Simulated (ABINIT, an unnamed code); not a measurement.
# Cu2O (Cuprite): G0W0 with ABINIT, start to end, part 3 of 3

Aim: the G0W0 gap of Cu2O (Cuprite) on LDA, step by step.

ABINIT 10.8.3; LDA and many-body steps on it, plane waves. Known limits of the many-body steps: not at the basis limit; d shell near the gap, gap tends to lie low; coarse k mesh.

So far. Step 4 (Empty states on the mesh, 4×4×4 mesh, 165 bands): On this mesh the gap is 0.508 eV. Step 5 (Screening, 4×4×4 mesh, 151 bands, screening to 119.7 eV): Local fields lower ε∞ by 5 %.

The database entry behind the starting cell differs from later determinations by our own check (0.1 to 0.3 % short, probably kX units), so it need not match the best structure at ambient conditions.

In doubt: a PseudoDojo file used here is known to give poor structures and forces, which bears on pressures, cells, forces and phonons.

**6. Self-energy, 4×4×4 mesh, 151 bands, screening to 119.7 eV**

The self-energy is evaluated for the states that the input lists, and the levels follow from it, in one-shot runs by the linearised quasiparticle equation.

This step: G0W0 on LDA, plane waves, norm-conserving pseudopotentials.

Contents of run.abi:

```
acell 3*1.0 Angstrom
rprim 
  4.260000000000 0.000000000000 0.000000000000
  0.000000000000 4.260000000000 0.000000000000
  0.000000000000 0.000000000000 4.260000000000
ntypat 2
znucl 29 8
natom 6
typat 1 1 1 1 2 2
xred 
  0.250000000000 0.250000000000 0.250000000000
  0.250000000000 0.750000000000 0.750000000000
  0.750000000000 0.750000000000 0.250000000000
  0.750000000000 0.250000000000 0.750000000000
  0.000000000000 0.000000000000 0.000000000000
  0.500000000000 0.500000000000 0.500000000000
pp_dirpath "pseudos"
pseudos "Cu.upf, O.upf"
ecut 38
ngkpt 4 4 4
nshiftk 1
shiftk 0 0 0
kptopt 1
chksymbreak 0
istwfk *1
occopt 1
irdwfk 1
optdriver 4
nband 151
gwcalctyp 0
ecutsigx 38
symsigma 1
nkptgw 1
kptgw 
  0.0000000000 0.0000000000 0.0000000000
bdgw 
  42 47
ecuteps 4.4
irdscr 1
ppmodel 1
indata_prefix "in"
outdata_prefix "out"
tmpdata_prefix "tmp"
```

Command:

```
$ OMP_NUM_THREADS=1 mpirun -n 16 abinit run.abi > log
```

Numbers of over 12 decimals in the logs are rounded to 6 here.

The log of the run:

```text
.Version 10.8.3 of ABINIT. v10.8.2 released Aug 2026.

 Symmetries : space group Pn -3 m (#224); Bravais cP (primitive cubic)
[... echo of the input left out ...]
== DATASET  1 ==================================================================
-   mpi_nproc: 16, omp_nthreads: 1 (-1 if OMP is not activated)

--- !DatasetInfo
iteration_state: {dtset: 1, }
dimensions: {natom: 6, nkpt: 10, mband: 151, nsppol: 1, nspinor: 1, nspden: 1, mpw: 5904, }
cutoff_energies: {ecut:  38.0, pawecutdg:  -1.0, }
electrons: {nelect:   8.80000000E+01, charge:   0.00000000E+00, occopt:   1.00000000E+00, tsmear:   1.00000000E-02, }

 SIGMA: Calculation of the GW corrections

 Based on a program developped by R.W. Godby, V. Olevano, G. Onida, and L. Reining.
 Incorporated in ABINIT by V. Olevano, G.-M. Rignanese, and M. Torrent.
.Using double precision arithmetic ; gwpc =  8

[... cell and pseudopotentials left out ...]
--------------------------------------------------------------------------------

 ==== K-mesh for the wavefunctions ====
 Number of points in the irreducible wedge :    10
[... list of points left out ...]
 Together with 48 symmetry operations and time-reversal symmetry
 yields    64 points in the full Brillouin Zone.

 ==== Q-mesh for screening function ====
 Number of points in the irreducible wedge :    10
[... list of points left out ...]
 Together with 48 symmetry operations and time-reversal symmetry
 yields    64 points in the full Brillouin Zone.

 vcoul_init : cutoff-mode = AUXILIARY_FUNCTION
 q-points for optical limit:   1
     1)      0.000010    0.000020    0.000030
 setmesh: FFT mesh size selected  =    48x   48x   48
          total number of points  =       110592

 Number of electrons calculated from density =   88.0000; Expected =   88.0000
 average of density, n =  0.168678
 r_s =    1.1228
 omega_plasma =   39.6172 [eV]

 === KS Band Gaps ===
  >>>> For spin  1
   Minimum direct gap =   0.5079 [eV], located at k-point      :   0.0000  0.0000  0.0000
   Fundamental gap    =   0.5079 [eV], Top of valence bands at :   0.0000  0.0000  0.0000
                                       Bottom of conduction at :   0.0000  0.0000  0.0000
 SIGMA fundamental parameters:
 PLASMON POLE MODEL  1
 number of plane-waves for SigmaX                 5743
 number of plane-waves for SigmaC and W            251
 number of plane-waves for wavefunctions          5743
 number of bands                                   151
 number of independent spin polarizations            1
 number of spinorial components                      1
 number of k-points in IBZ                          10
 number of q-points in IBZ                          10
 number of symmetry operations                      48
 number of k-points in BZ                           64
 number of q-points in BZ                           64
 number of frequencies for dSigma/dE                 9
 frequency step for dSigma/dE [eV]                0.25
 number of omega for Sigma on real axis              0
 max omega for Sigma on real axis  [eV]           0.00
 zcut for avoiding poles [eV]                     0.10

 EPSILON^-1 parameters (SCR file):
 dimension of the eps^-1 matrix on file            251
 dimension of the eps^-1 matrix used               251
 number of plane-waves for wavefunctions          5743
 number of bands                                   151
 number of q-points in IBZ                          10
 number of frequencies                               2
 number of real frequencies                          1
 number of imag frequencies                          1

 matrix elements of self-energy operator (all in [eV])

 Perturbative Calculation

--- !SelfEnergy_ee
iteration_state: {dtset: 1, }
kpoint     : [   0.000,    0.000,    0.000, ]
spin       : 1
KS_gap     :    0.508
QP_gap     :    1.365
Delta_QP_KS:    0.857
data: !SigmaeeData |
     Band     E0 <VxcDFT>   SigX SigC(E0)      Z dSigC/dE  Sig(E)    E-E0       E
       42   5.725 -29.288 -35.274   6.114   0.749  -0.335 -29.192   0.096   5.821
       43   5.725 -29.288 -35.274   6.114   0.749  -0.335 -29.192   0.096   5.821
       44   5.725 -29.288 -35.274   6.114   0.749  -0.335 -29.192   0.096   5.821
       45   6.232 -27.936 -25.506  -1.173   0.758  -0.320 -26.983   0.953   7.185
       46   6.919 -10.402  -6.506  -3.453   0.822  -0.216 -10.038   0.364   7.282
       47   6.919 -10.402  -6.506  -3.453   0.822  -0.216 -10.038   0.364   7.282

== END DATASET(S) ==============================================================
================================================================================

 -outvars: echo values of variables after computation  --------
           etotal      0.0000000000E+00
            nband         151
             nkpt          10
          spgroup         224
 [... the other variables as echoed above ...]

 Calculation completed.
```

This step gave:

| Property | Result |
| --- | --- |
| G0W0 gap on the points computed | 1.364 eV |
| starting gap on the mesh | 0.5080 eV |
| k of the valence top | 0, 0, 0 |
| k of the conduction bottom | 0, 0, 0 |
| Z at the valence top | 0.749 |
| Z at the conduction bottom | 0.758 |
| least direct G0W0 gap on the computed points | 1.364 eV |

The gap on the mesh goes from 0.51 eV to 1.36 eV, a correction of +0.86 eV.

Limits: finite bands, cutoff and mesh; d shell near the gap, gap tends to lie low; coarse k mesh. v1 is the top filled band, c1 the lowest empty one. The levels before and after the correction (eV, zero at the valence-band top of each column):

```csv
,conduction bottom,valence top
Kohn-Sham,0.51,0.00
G0W0,1.36,0.00
```

```csv
,level,energy (eV)
Kohn-Sham,Γ v3-v1,0.000
Kohn-Sham,Γ c1,0.508
Kohn-Sham,Γ c2-c3,1.194
G0W0,Γ v3-v1,0.000
G0W0,Γ c1,1.364
G0W0,Γ c2-c3,1.461
```

**8. Summary of results**

```json
{
 "LDA gap": "0.51 eV, direct",
 "G0W0 gap on the mesh": "1.36 eV",
 "GW settings": "4×4×4 mesh, 151 bands, screening to 119.7 eV, Godby-Needs plasmon pole",
 "known limits": "not at the basis limit; d shell near the gap, gap tends to lie low; coarse k mesh"
}
```

In words: G0W0 moves the gap on the mesh from 0.51 eV to 1.36 eV (+0.86 eV), with Z of 0.75 and 0.76 at the edges. Local fields lower the RPA ε∞ on this mesh from 12.07 to 11.41. Only 1 of the mesh's irreducible points was corrected, so a valley elsewhere could overtake. The dearest step here is «screening». Bands and cutoff are finite, so the gap is not at the basis limit. The miss can reach some tenths of an eV and take either sign; the mesh is an error of its own. In the G0W0 run levels were corrected at 1 k point alone, so a gap called «on the mesh» is the least over those, and an edge elsewhere would be missed. The 4×4×4 mesh is coarse for this cell, which bears on the long-range parts of exchange and screening. A d shell, filled or nearly so, lies near the gap. One-shot GW converges very slowly in bands there, not always from below, and on a semilocal start the gap tends to come out low; starts rich in exact exchange can overshoot instead.

[Paths, hosts, dates, memory and timing lines, banners, echoed tables and standing remarks are left out of the program output.]

[Logs are printed without paths, hosts, clocks, repeated set-up lines and the standing remarks that a program may print on its own settings, such as how far it seeks lower states.]

[Runs of the session that timed out or met a known fault of the program may be left out.]

[Hosts, paths, dates, database ids (printed as entryN), source tags and the programs' standing remarks are cut or masked in the printed files.]

[G0W0 gaps are taken among the corrected bands and points alone; a level outside them can change the order at an edge.]

[Where the unnamed code stands beside ABINIT at settings called matched, ABINIT's density can come from a denser mesh and the files from another edition; pairs whose starting gaps differed by over 0.03 eV were left out, so agreement reads better than it is.]
